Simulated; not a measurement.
# Al2O3: band edges, effective masses and transport, part 2 of 4

How do electrons and holes move in Al2O3? Find the band edges, their curvature and the transport coefficients against doping.

DFT PBEsol, scalar-relativistic, plane waves, PAW; PAW set soft_1.

So far, gap on the ground-state mesh (eV): step 2 (a first look on a coarse mesh) 4.75.

### 3. Relaxing the structure, k-mesh 9×9×2

Gaps and masses hang on the geometry, which is therefore relaxed at this level first.

input.yaml reads:

```yaml
crystal:
  lattice:
    - [2.8843249483, 0.0, 0.0]
    - [-1.4421624742, 2.497898678, 0.0]
    - [0.0, 0.0, 9.33675446]
  atoms:
    - { symbol: Al, position: [0.0, 0.0, 0.14999233] }
    - { symbol: Al, position: [0.0, 0.0, 0.85000767] }
    - { symbol: O, position: [0.33333333, 0.66666667, 0.22231692] }
    - { symbol: O, position: [0.66666667, 0.33333333, 0.0] }
    - { symbol: O, position: [0.33333333, 0.66666667, 0.77768308] }
kpoints:
  mp_grid: { grid: [9, 9, 2] }
hamiltonian:
  xc: pbesol
  pseudopotentials: { kind: paw, paw: { folder: soft_1 }, xc_functional: pbe }
scf:
  occupations: { method: gaussian, width: 0.02 }
output:
  forces: true
  stress: true
  eigenvalues: true
  write_density: true
  write_potential: true
  elf: true
  volumetric_format: npy
basis:
  ecutwfc: 600.0
relax:
  adjacent_minimum: "off"
  f_tol: 0.005
  max_steps: 80
  cell: { stress_tol: 0.05 }
```

Command:

```sh
$ dft run input.yaml --threads 4 --pin off --max-ram 16384MiB --backend cpu --events-out ev --progress --plain --runs-dir out
```

Numbers of over 12 decimals in the logs are rounded to 6 here.

Output:

```text
[...]
Crystal: 5 atoms, lattice volume = 67.269 Å³
Basis set: ecut = 600 eV, 2233 PW (Γ), exchange–correlation on 48×48×150 points (8 copies of the dense FFT grid, shifted against one another)
Bands: 17, of which v1, the nominal top of the filled ones, is band 12 counted from 1 (11 counted from 0)
Symmetry: 12 space group operations
[...]
k-points: 24 of 162 (time reversal used)
[...]
SCF iter   1: F=—  HF=-2740.170532 eV  |F-HF|=—  |Δ(HF+E_count)|=         —  Δρ=9.65e-2  dr2=6.43e0  ethr=3.10e-3  ⟨swp⟩=8.0  Hψ=2903  notcnv=0
[...]
SCF iter  10: F=-2738.276901 eV  HF=-2738.276901 eV  |F-HF|=2.18e-8  |Δ(HF+E_count)|=   2.27e-7  Δρ=8.75e-6  dr2=2.72e-8  ethr=4.17e-10  ⟨swp⟩=17.7  Hψ=3769  notcnv=0
SCF 1 converged in 10 iterations: F = -2738.276901 eV  dr2 = 2.72e-8
[...]
relax step   1: F+E_penalty+E_count = -2738.27690103 eV  Δ(F+E_penalty+E_count) = +0.000e0 eV  max|allowed force component| = 1.231e-1 eV/Å  Δτ_max = 0.0000 Å  P = -2.909 GPa  Ω = 67.269 Å³  (10 SCF iters, dr2 threshold 1.00e-7 eV, accepted)
Crystal: 5 atoms, lattice volume = 66.730 Å³
Basis set: ecut = 600 eV, 2209 PW (Γ), exchange–correlation on 48×48×150 points (8 copies of the dense FFT grid, shifted against one another)
[...]
iter 1 solved again at ethr=7.12e-6 eV; its pass at ethr=3.10e-3 eV (dr2=1.71e-3 eV) is discarded
[...]
SCF iter   6: F=-2738.287122 eV  HF=-2738.287122 eV  |F-HF|=9.26e-9  |Δ(HF+E_count)|=   8.34e-8  Δρ=1.28e-5  dr2=4.62e-8  ethr=2.08e-9  ⟨swp⟩=11.9  Hψ=3503  notcnv=0
SCF 2 converged in 6 iterations: F = -2738.287122 eV  dr2 = 4.62e-8
[...]
relax step   2: F+E_penalty+E_count = -2738.28712171 eV  Δ(F+E_penalty+E_count) = -1.022e-2 eV  max|allowed force component| = 1.142e-1 eV/Å  Δτ_max = 0.0086 Å  P = -1.592 GPa  Ω = 66.730 Å³  energy of the carried Pulay correction = +3.319e-5 eV  (6 SCF iters, dr2 threshold 5.00e-7 eV, accepted)
Crystal: 5 atoms, lattice volume = 66.095 Å³
Basis set: ecut = 600 eV, 2197 PW (Γ), exchange–correlation on 48×48×150 points (8 copies of the dense FFT grid, shifted against one another)
[...]
SCF iter   5: F=-2738.290772 eV  HF=-2738.290772 eV  |F-HF|=1.42e-7  |Δ(HF+E_count)|=   3.98e-6  Δρ=3.70e-5  dr2=3.53e-7  ethr=2.08e-9  ⟨swp⟩=10.7  Hψ=3814  notcnv=0
SCF 3 converged in 5 iterations: F = -2738.290772 eV  dr2 = 3.53e-7
[...]
relax step   3: F+E_penalty+E_count = -2738.29077163 eV  Δ(F+E_penalty+E_count) = -3.650e-3 eV  max|allowed force component| = 1.270e-2 eV/Å  Δτ_max = 0.0026 Å  P = +0.038 GPa  Ω = 66.095 Å³  energy of the carried Pulay correction = +7.265e-5 eV  (5 SCF iters, dr2 threshold 5.00e-7 eV, accepted)
[... from here on, the SCF cycles and remarks between the steps are left out ...]
relax step   4: F+E_penalty+E_count = -2738.29083522 eV  Δ(F+E_penalty+E_count) = -6.359e-5 eV  max|allowed force component| = 1.332e-2 eV/Å  Δτ_max = 0.0023 Å  P = +0.006 GPa  Ω = 66.138 Å³  energy of the carried Pulay correction = +6.998e-5 eV  (5 SCF iters, dr2 threshold 1.02e-7 eV, accepted)
relax step   5: F+E_penalty+E_count = -2738.29085755 eV  Δ(F+E_penalty+E_count) = -2.233e-5 eV  max|allowed force component| = 1.429e-2 eV/Å  Δτ_max = 0.0044 Å  P = +0.025 GPa  Ω = 65.999 Å³  energy of the carried Pulay correction = +7.866e-5 eV  (6 SCF iters, dr2 threshold 1.32e-8 eV, accepted)
relax step   6: F+E_penalty+E_count = -2738.29088828 eV  Δ(F+E_penalty+E_count) = -3.073e-5 eV  max|allowed force component| = 3.870e-4 eV/Å  Δτ_max = 0.0049 Å  P = -0.003 GPa  Ω = 65.856 Å³  energy of the carried Pulay correction = +8.754e-5 eV  (6 SCF iters, dr2 threshold 1.28e-8 eV, accepted)
relax step   7: F+E_penalty+E_count = -2738.29094306 eV  Δ(F+E_penalty+E_count) = -5.477e-5 eV  max|allowed force component| = 8.918e-3 eV/Å  Δτ_max = 0.0124 Å  P = -0.021 GPa  Ω = 65.477 Å³  energy of the carried Pulay correction = +1.114e-4 eV  (9 SCF iters, accepted)
relax step   8: F+E_penalty+E_count = -2738.29114537 eV  Δ(F+E_penalty+E_count) = -2.023e-4 eV  max|allowed force component| = 7.931e-2 eV/Å  Δτ_max = 0.1049 Å  P = +0.171 GPa  Ω = 62.228 Å³  energy of the carried Pulay correction = +3.212e-4 eV  (9 SCF iters, dr2 threshold 4.97e-9 eV, rejected (line search))
relax step   9: F+E_penalty+E_count = -2738.29111595 eV  Δ(F+E_penalty+E_count) = -1.729e-4 eV  max|allowed force component| = 1.337e-2 eV/Å  Δτ_max = 0.0384 Å  P = -0.029 GPa  Ω = 64.305 Å³  energy of the carried Pulay correction = +1.858e-4 eV  (10 SCF iters, accepted)
relax step  10: F+E_penalty+E_count = -2738.29128883 eV  Δ(F+E_penalty+E_count) = -1.729e-4 eV  max|allowed force component| = 2.159e-2 eV/Å  Δτ_max = 0.0383 Å  P = +0.028 GPa  Ω = 63.135 Å³  energy of the carried Pulay correction = +2.616e-4 eV  (7 SCF iters, dr2 threshold 1.33e-8 eV, accepted)
relax step  11: F+E_penalty+E_count = -2738.29124241 eV  Δ(F+E_penalty+E_count) = +4.642e-5 eV  max|allowed force component| = 4.879e-2 eV/Å  Δτ_max = 0.0812 Å  P = +0.317 GPa  Ω = 60.692 Å³  energy of the carried Pulay correction = +4.241e-4 eV  (8 SCF iters, dr2 threshold 2.91e-8 eV, rejected (line search))
relax step  12: F+E_penalty+E_count = -2738.29137563 eV  Δ(F+E_penalty+E_count) = -8.680e-5 eV  max|allowed force component| = 1.214e-2 eV/Å  Δτ_max = 0.0180 Å  P = +0.024 GPa  Ω = 62.617 Å³  energy of the carried Pulay correction = +2.955e-4 eV  (10 SCF iters, accepted)
relax step  13: F+E_penalty+E_count = -2738.29152651 eV  Δ(F+E_penalty+E_count) = -1.509e-4 eV  max|allowed force component| = 1.067e-2 eV/Å  Δτ_max = 0.0419 Å  P = +0.063 GPa  Ω = 61.415 Å³  energy of the carried Pulay correction = +3.753e-4 eV  (8 SCF iters, dr2 threshold 9.21e-9 eV, accepted)
relax step  14: F+E_penalty+E_count = -2738.29158177 eV  Δ(F+E_penalty+E_count) = -5.525e-5 eV  max|allowed force component| = 1.156e-2 eV/Å  Δτ_max = 0.0192 Å  P = +0.072 GPa  Ω = 60.887 Å³  energy of the carried Pulay correction = +4.109e-4 eV  (7 SCF iters, dr2 threshold 3.88e-8 eV, accepted)
relax step  15: F+E_penalty+E_count = -2738.29162229 eV  Δ(F+E_penalty+E_count) = -4.053e-5 eV  max|allowed force component| = 1.480e-3 eV/Å  Δτ_max = 0.0105 Å  P = +0.011 GPa  Ω = 60.638 Å³  energy of the carried Pulay correction = +4.277e-4 eV  (6 SCF iters, dr2 threshold 4.81e-8 eV, accepted)
relax step  16: F+E_penalty+E_count = -2738.29163355 eV  Δ(F+E_penalty+E_count) = -1.126e-5 eV  max|allowed force component| = 5.448e-4 eV/Å  Δτ_max = 0.0051 Å  P = +0.003 GPa  Ω = 60.505 Å³  energy of the carried Pulay correction = +4.368e-4 eV  (8 SCF iters, accepted)
relax step  17: F+E_penalty+E_count = -2738.29090115 eV  Δ(F+E_penalty+E_count) = +7.324e-4 eV  max|allowed force component| = 5.171e-2 eV/Å  Δτ_max = 0.1215 Å  P = +0.235 GPa  Ω = 57.282 Å³  energy of the carried Pulay correction = +6.617e-4 eV  (10 SCF iters, rejected (line search))
relax step  18: F+E_penalty+E_count = -2738.29163502 eV  Δ(F+E_penalty+E_count) = -1.472e-6 eV  max|allowed force component| = 3.787e-3 eV/Å  Δτ_max = 0.0020 Å  P = -0.036 GPa  Ω = 60.465 Å³  energy of the carried Pulay correction = +4.395e-4 eV  (10 SCF iters, accepted)
Basis set: ecut = 600 eV, 2027 PW (Γ), exchange–correlation on 48×48×144 points (8 copies of the dense FFT grid, shifted against one another)
[...]
SCF iter   6: F=-2738.291380 eV  HF=-2738.291380 eV  |F-HF|=9.09e-13  |Δ(HF+E_count)|=  6.37e-12  Δρ=1.18e-7  dr2=4.84e-12  ethr=1.00e-12  ⟨swp⟩=6.8  Hψ=1892  notcnv=0
SCF 19 converged in 6 iterations: F = -2738.291380 eV  dr2 = 4.84e-12
relax step  19: F+E_penalty+E_count = -2738.29137970 eV  Δ(F+E_penalty+E_count) = +2.553e-4 eV  max|allowed force component| = 3.690e-3 eV/Å  Δτ_max = 0.0000 Å  P = -0.039 GPa  Ω = 60.465 Å³  stress off target by 4.76e-2 GPa  SCF on the basis re-selected at this cell (its energy is not comparable with the rows above)  (6 SCF iters)
basis re-selected at this cell: Δ(F+E_penalty+E_count) = +2.553e-4 eV, ΔP = -0.003 GPa vs the last step (what re-selecting the basis moved, of the pressure what is left beyond the Pulay correction that the steps carried, after the strain that the cell walked since its last selection, with what the two solves' SCF thresholds leave and, on support functions, any second-order correction that the steps lacked; it is no measure of the basis error at this ecutwfc). The dense FFT grid was sized anew with the basis: this SCF ran on 24×24×72 points, the steps before it on 24×24×75, so part of this shift can come from that change (see relax.cell in the input reference). [rest of the remark cut]
SCF converged after 6 iterations
Free energy (F): -2738.291380 eV
[...]
Internal energy: -2738.291380 eV  (E = F + TS)
E sigma→0 (E₀):  -2738.291380 eV
Fermi energy:    5.315941 eV
[...]
--- Forces (eV/Å), atoms counted from 1 ---
  atom   1  Al    -0.00000000    -0.00000000     0.00368981
  atom   2  Al     0.00000000    -0.00000000    -0.00368981
  atom   3  O      0.00000000     0.00000000    -0.00364945
  atom   4  O     -0.00000000    -0.00000000     0.00000000
  atom   5  O      0.00000000     0.00000000     0.00364945
  max |Σ_I F_I| component: 7.40e-17 eV/Å
--- Stress (GPa, compression-positive) ---
       -0.047629      -0.000000       0.000000
        0.000000      -0.047629       0.000000
        0.000000       0.000000      -0.021162
  P = ⅓ Tr σ = -0.0388 GPa (-0.388 kbar)
--- Band table (eV; the first three rows and the last of 24) ---
  k-point 0: bands = [... 8 lower, 1.6601, 2.2962, 2.2962, 2.6579, 7.7389, 10.4592, 11.0160, 12.7699, ... 1 higher]
  k-point 1: bands = [... 8 lower, 1.6594, 2.2965, 2.2965, 2.5235, 7.9582, 10.1010, 10.9637, 13.1990, ... 1 higher]
  k-point 2: bands = [... 8 lower, 1.5657, 1.8867, 2.2545, 2.8406, 8.4422, 10.8587, 11.4618, 13.0589, ... 1 higher]
  k-point 23: bands = [... 8 lower, -0.0142, 1.4935, 1.7322, 2.8501, 12.5001, 12.6054, 13.6021, 15.3376, ... 1 higher]
--- Relaxed structure (18 steps of the walk, 15 accepted, 1 SCFs on fresh bases) ---
  F+E_penalty+E_count = -2738.29137970 eV   max|allowed force component| = 3.690e-3 eV/Å   (the final SCF, on the basis selected at the relaxed cell)
  cell:  # Å, volume = 60.4654 Å³
    - [2.862578, 2.864984890815939e-11, 0.0]
    - [-1.431289, 2.479065, 0.0]
    - [0.0, 0.0, 8.520428]
  atoms:
    - { symbol: Al, position: [3.700743422310362e-17, -4.2188474819950657e-17, 0.162693] }
    - { symbol: Al, position: [3.700743422310362e-17, -4.2188474819950657e-17, 0.837307] }
    - { symbol: O, position: [0.333333, 0.666667, 0.242374] }
    - { symbol: O, position: [0.666667, 0.333333, -1.4863610119842926e-19] }
    - { symbol: O, position: [0.333333, 0.666667, 0.757626] }
```

Elapsed: 29 s, on 4 threads of Arm Neoverse V1, shared host; peak memory 0.44 GiB.

Relaxation path:

```csv
step,energy less that of the first step (eV),largest force component (eV/Å),pressure (GPa),volume (Å³)
1,0.0000,0.1231,-2.91,67.27
2,-0.0102,0.1142,-1.59,66.73
3,-0.0139,0.0127,0.04,66.09
4,-0.0139,0.0133,0.01,66.14
5,-0.0140,0.0143,0.02,66.00
6,-0.0140,0.0004,0.00,65.86
7,-0.0140,0.0089,-0.02,65.48
8,-0.0142,0.0793,0.17,62.23
9,-0.0142,0.0134,-0.03,64.31
10,-0.0144,0.0216,0.03,63.13
11,-0.0143,0.0488,0.32,60.69
12,-0.0145,0.0121,0.02,62.62
13,-0.0146,0.0107,0.06,61.42
14,-0.0147,0.0116,0.07,60.89
15,-0.0147,0.0015,0.01,60.64
16,-0.0147,0.0005,0.00,60.51
17,-0.0140,0.0517,0.23,57.28
18,-0.0147,0.0038,-0.04,60.47
19*,-0.0145,0.0037,-0.04,60.47
```

Relaxation steps marked * repeat the geometry before them on a plane-wave basis chosen anew for their cell, so energy and pressure can jump there. Relaxation steps 8, 11, 17 were tried and not accepted.

The run keeps the 12 symmetry operations that it works with, so distortions that break them were not tested.

```csv
"conventional cell, symmetrised",before,after,change
a (Å),2.884,2.863,-0.8 %
b (Å),2.884,2.863,-0.8 %
c (Å),9.337,8.520,-8.7 %
volume (Å³/atom),13.45,12.09,-10.1 %
```

The atoms that moved most (Å, as changes of fractional coordinates times the final cell):

```csv
atom,dx,dy,dz,length
O5,0.000,0.000,-0.171,0.171
O3,0.000,0.000,0.171,0.171
Al1,0.000,0.000,0.108,0.108
Al2,0.000,0.000,-0.108,0.108
```

Final coordinates:

```cif
data_structure
_symmetry_space_group_name_H-M 'P 1'
_symmetry_Int_Tables_number 1
_cell_length_a 2.8626
_cell_length_b 2.8626
_cell_length_c 8.5204
_cell_angle_alpha 90.000
_cell_angle_beta 90.000
_cell_angle_gamma 120.000
_cell_volume 60.47
loop_
_atom_site_label
_atom_site_type_symbol
_atom_site_fract_x
_atom_site_fract_y
_atom_site_fract_z
_atom_site_occupancy
Al1 Al 0.00000 0.00000 0.16269 1
Al2 Al 0.00000 0.00000 0.83731 1
O3 O 0.33333 0.66667 0.24237 1
O4 O 0.66667 0.33333 0.00000 1
O5 O 0.33333 0.66667 0.75763 1
```

This step gave:

- free energy: -2738.2914 eV
- pressure: -0.03881 GPa
- energy per atom: -547.6583 eV
- volume per atom: 12.09 Å³/atom
- gap on the ground-state mesh: 4.846 eV
- direct gap on the ground-state mesh: 5.081 eV

Valence density in the ac plane at fractional y = 0.667, with atoms of O within 0.2 Å of it. It is the smooth field of the valence electrons, not physical close to the nuclei.

Values in e/Å³, 24 rows by 15 columns, each cell a mean:
```
0.4 0.2 0.1 0.1 0.1 0.1 0.1 0.1 0.1 0.2 0.4 0.5 0.6 0.6 0.5
0.3 0.2 0.1 0.1 0.1 0.1 0.1 0.1 0.1 0.2 0.3 0.3 0.4 0.4 0.3
0.2 0.2 0.2 0.3 0.3 0.3 0.3 0.3 0.2 0.2 0.2 0.2 0.2 0.2 0.2
0.3 0.4 0.6 0.9 1.2 1.3 1.2 0.9 0.6 0.4 0.3 0.2 0.2 0.2 0.2
0.4 0.8 1.5 2.7 4.2 4.9 4.2 2.7 1.5 0.8 0.4 0.3 0.2 0.2 0.3
0.5 1.0 2.1 4.5 7.2 8.4 7.2 4.5 2.2 1.0 0.5 0.3 0.2 0.2 0.3
0.3 0.6 1.4 2.8 4.6 5.4 4.6 2.8 1.4 0.6 0.3 0.2 0.1 0.1 0.2
0.1 0.3 0.5 0.8 1.2 1.4 1.2 0.8 0.5 0.3 0.1 0.1 0.1 0.1 0.1
0.0 0.1 0.1 0.2 0.2 0.2 0.2 0.2 0.1 0.1 0.0 0.0 0.0 0.0 0.0
0.0 0.0 0.0 0.0 0.0 0.0 0.0 0.0 0.0 0.0 0.0 0.0 0.0 0.0 0.0
0.0 0.0 0.0 0.0 0.0 0.0 0.0 0.0 0.0 0.0 0.0 0.0 0.0 0.0 0.0
0.0 0.0 0.0 0.0 0.0 0.0 0.0 0.0 0.0 0.0 0.0 0.0 0.0 0.0 0.0
0.0 0.0 0.0 0.0 0.0 0.0 0.0 0.0 0.0 0.0 0.0 0.0 0.0 0.0 0.0
0.0 0.0 0.0 0.0 0.0 0.0 0.0 0.0 0.0 0.0 0.0 0.0 0.0 0.0 0.0
0.0 0.0 0.1 0.1 0.1 0.1 0.1 0.1 0.1 0.0 0.0 0.0 0.0 0.0 0.0
0.1 0.2 0.3 0.4 0.6 0.6 0.6 0.4 0.3 0.2 0.1 0.1 0.0 0.0 0.1
0.2 0.5 0.9 1.8 2.8 3.4 2.8 1.8 0.9 0.5 0.2 0.1 0.1 0.1 0.1
0.4 0.9 1.9 4.0 6.6 7.7 6.6 4.1 1.9 0.9 0.4 0.2 0.1 0.1 0.2
0.5 0.9 1.9 3.9 6.1 7.1 6.1 3.9 1.9 0.9 0.5 0.3 0.2 0.2 0.3
0.3 0.6 0.9 1.5 2.1 2.4 2.1 1.5 0.9 0.6 0.3 0.2 0.2 0.2 0.2
0.2 0.3 0.4 0.4 0.5 0.6 0.5 0.4 0.4 0.3 0.2 0.2 0.2 0.2 0.2
0.2 0.2 0.2 0.2 0.2 0.2 0.2 0.2 0.2 0.2 0.2 0.3 0.3 0.3 0.3
0.3 0.2 0.1 0.1 0.1 0.1 0.1 0.1 0.1 0.2 0.3 0.4 0.5 0.5 0.4
0.4 0.3 0.2 0.1 0.1 0.1 0.1 0.1 0.2 0.3 0.4 0.6 0.7 0.7 0.6
```
Columns run along a (2.9 Å), rows up along c (8.5 Å). Atoms in or near the plane, at fractional coordinates: O at (0.33, 0.24), O at (0.33, 0.76).

ELF in the ac plane at fractional y = 0.667, with atoms of O within 0.2 Å of it. It is the smooth field of the valence electrons, not physical close to the nuclei.

Values, 24 rows by 15 columns, each cell a mean:
```
0.53 0.31 0.14 0.06 0.03 0.03 0.03 0.06 0.14 0.31 0.53 0.68 0.75 0.75 0.69
0.32 0.17 0.10 0.08 0.08 0.08 0.08 0.08 0.10 0.17 0.32 0.50 0.61 0.61 0.50
0.18 0.19 0.25 0.32 0.38 0.40 0.38 0.32 0.25 0.19 0.18 0.22 0.28 0.28 0.22
0.33 0.51 0.64 0.70 0.73 0.73 0.73 0.70 0.64 0.52 0.34 0.17 0.09 0.09 0.17
0.63 0.77 0.82 0.78 0.68 0.61 0.68 0.78 0.82 0.77 0.63 0.32 0.11 0.10 0.32
0.68 0.80 0.82 0.72 0.45 0.27 0.45 0.71 0.82 0.80 0.69 0.37 0.12 0.12 0.37
0.59 0.76 0.82 0.81 0.74 0.68 0.74 0.81 0.82 0.76 0.59 0.28 0.09 0.09 0.28
0.41 0.64 0.76 0.82 0.84 0.85 0.84 0.82 0.76 0.64 0.41 0.15 0.05 0.05 0.15
0.21 0.41 0.56 0.65 0.70 0.72 0.70 0.65 0.56 0.41 0.21 0.06 0.02 0.02 0.06
0.07 0.16 0.27 0.35 0.41 0.42 0.41 0.35 0.27 0.16 0.07 0.02 0.01 0.01 0.02
0.01 0.02 0.04 0.06 0.08 0.08 0.08 0.06 0.04 0.02 0.01 0.00 0.00 0.00 0.00
0.00 0.00 0.00 0.00 0.00 0.00 0.00 0.00 0.00 0.00 0.00 0.00 0.00 0.00 0.00
0.00 0.01 0.01 0.02 0.02 0.02 0.02 0.02 0.01 0.01 0.00 0.00 0.00 0.00 0.00
0.03 0.08 0.14 0.20 0.24 0.25 0.24 0.20 0.14 0.08 0.03 0.01 0.00 0.00 0.01
0.13 0.29 0.43 0.53 0.59 0.60 0.59 0.53 0.43 0.29 0.13 0.04 0.01 0.01 0.04
0.32 0.55 0.69 0.77 0.81 0.82 0.81 0.77 0.69 0.55 0.32 0.11 0.03 0.03 0.11
0.52 0.72 0.81 0.83 0.82 0.81 0.82 0.83 0.81 0.72 0.52 0.22 0.07 0.07 0.22
0.66 0.79 0.82 0.75 0.55 0.42 0.55 0.75 0.82 0.79 0.66 0.34 0.11 0.11 0.34
0.68 0.80 0.82 0.74 0.53 0.38 0.53 0.74 0.82 0.80 0.68 0.36 0.12 0.12 0.36
0.48 0.67 0.76 0.78 0.77 0.75 0.77 0.78 0.76 0.67 0.48 0.22 0.09 0.09 0.22
0.20 0.30 0.41 0.50 0.56 0.58 0.56 0.51 0.41 0.30 0.20 0.16 0.16 0.16 0.16
0.23 0.15 0.13 0.14 0.17 0.18 0.17 0.14 0.13 0.15 0.23 0.37 0.48 0.48 0.37
0.45 0.25 0.11 0.06 0.04 0.04 0.04 0.06 0.11 0.25 0.45 0.63 0.71 0.71 0.63
0.58 0.36 0.16 0.06 0.03 0.02 0.03 0.06 0.16 0.36 0.58 0.72 0.77 0.77 0.71
```
Columns run along a (2.9 Å), rows up along c (8.5 Å). Atoms in or near the plane, at fractional coordinates: O at (0.33, 0.24), O at (0.33, 0.76).

Electrostatic potential energy in the ac plane at fractional y = 0.667, with atoms of O within 0.2 Å of it. With pseudopotentials it is smooth inside the atoms' cores, unlike the true potential.

Values in eV, 24 rows by 15 columns, each cell a mean:
```
  5   6   7   8   8   8   8   8   7   6   5   5   4   4   4
  3   4   6   7   7   7   7   7   6   5   3   2   1   1   2
 -1   2   4   6   6   6   6   6   4   2  -1  -4  -6  -6  -4
 -4   0   2   0  -4  -6  -4   0   2   0  -4  -8 -10 -10  -8
 -2   0 -10 -26 -31 -32 -31 -26 -10   0  -2  -5  -8  -8  -5
  3  -1 -22 -32 -34 -34 -34 -32 -22  -1   3   2   1   1   2
  7   5  -8 -24 -29 -31 -29 -24  -8   5   7   7   6   6   7
  9   9   8   3  -3  -5  -3   3   8   9   9   9   9   9   9
 11  11  11  11  11  11  11  11  11  11  11  10  10  10  10
 11  11  11  12  12  12  12  12  11  11  11  11  11  11  11
 11  11  11  12  12  12  12  12  11  11  11  11  11  11  11
 11  11  11  12  12  12  12  12  11  11  11  11  11  11  11
 11  11  11  12  12  12  12  12  11  11  11  11  11  11  11
 11  11  12  12  12  12  12  12  12  11  11  11  11  11  11
 11  11  11  11  11  11  11  11  11  11  11  11  11  11  11
 10  10  10   9   7   6   7   9  10  10  10  10  10  10  10
  8   8   1 -13 -20 -23 -20 -13   1   8   8   8   8   8   8
  5   2 -18 -30 -33 -34 -33 -30 -18   2   5   4   3   3   4
  0   0 -19 -31 -33 -34 -33 -31 -19  -1   0  -2  -4  -4  -2
 -4   0  -1 -10 -18 -20 -18 -10  -1   0  -4  -8 -10 -10  -8
 -3   1   3   5   5   5   5   5   3   1  -3  -7  -9  -9  -7
  1   3   5   6   7   7   7   6   5   3   1  -1  -2  -2  -1
  5   6   7   7   8   8   8   7   7   6   4   3   3   3   3
  6   7   7   8   8   8   8   8   7   6   6   6   4   4   5
```
Columns run along a (2.9 Å; values clipped at the 3rd and 97th percentile), rows up along c (8.5 Å). Atoms in or near the plane, at fractional coordinates: O at (0.33, 0.24), O at (0.33, 0.76).

### 4. Relaxation, k-mesh 9×9×4

This relaxation starts from the cell in which the run before ended, with a plane-wave basis chosen for that cell.

input.yaml, the sections that differ from step 3:

```yaml
crystal:
  lattice:
    - [2.8625779424, 0.0, 0.0]
    - [-1.4312889712, 2.4790652184, 0.0]
    - [0.0, 0.0, 8.5204281321]
  atoms:
    - { symbol: Al, position: [0.0, 0.0, 0.1626926094] }
    - { symbol: Al, position: [0.0, 0.0, 0.8373073906] }
    - { symbol: O, position: [0.3333333333, 0.6666666667, 0.2423736157] }
    - { symbol: O, position: [0.6666666667, 0.3333333333, 0.0] }
    - { symbol: O, position: [0.3333333333, 0.6666666667, 0.7576263843] }
kpoints:
  mp_grid: { grid: [9, 9, 4] }
# hamiltonian, scf, output, basis, relax: as in step 3
```

Output:

```text
[...]
Crystal: 5 atoms, lattice volume = 60.465 Å³
Basis set: ecut = 600 eV, 2027 PW (Γ), exchange–correlation on 48×48×144 points (8 copies of the dense FFT grid, shifted against one another)
Bands: 17, of which v1, the nominal top of the filled ones, is band 12 counted from 1 (11 counted from 0)
Symmetry: 12 space group operations
[...]
k-points: 36 of 324 (time reversal used)
[...]
cell:  # Å, volume = 60.4654 Å³
    - [2.862578, 0.0, 0.0]
    - [-1.431289, 2.479065, 0.0]
    - [0.0, 0.0, 8.5204281321]
  atoms:
    - { symbol: Al, position: [-1.4802973661453342e-17, -2.3684757860264052e-17, 0.162693] }
[...]
- { symbol: O, position: [0.333333, 0.666667, 0.242374] }
    - { symbol: O, position: [0.666667, 0.333333, 0.0] }
    - { symbol: O, position: [0.333333, 0.666667, 0.757626] }
[key lines of the parts left out:]
SCF converged after 4 iterations
Free energy (F): -2738.291393 eV
Fermi energy:    5.315919 eV
P = ⅓ Tr σ = -0.0389 GPa (-0.389 kbar)
```

Wall time 4.3 s (4 threads); peak memory 0.37 GiB.

Little changed from the start: no atom moved by 0.005 Å and no cell edge by 0.1 %.

Numbers from this step:

```yaml
pressure: -0.03887 GPa
```

(Continued in part 3 of 4.)

[Launcher and loader lines and one remark on files are left out of these logs.]

[Logs are printed without paths, hosts, clocks, repeated set-up lines and the standing remarks that a program may print on its own settings, such as how far it seeks lower states.]

[Hosts, paths, dates, database ids (printed as entryN), source tags and the programs' standing remarks are cut or masked in the printed files.]
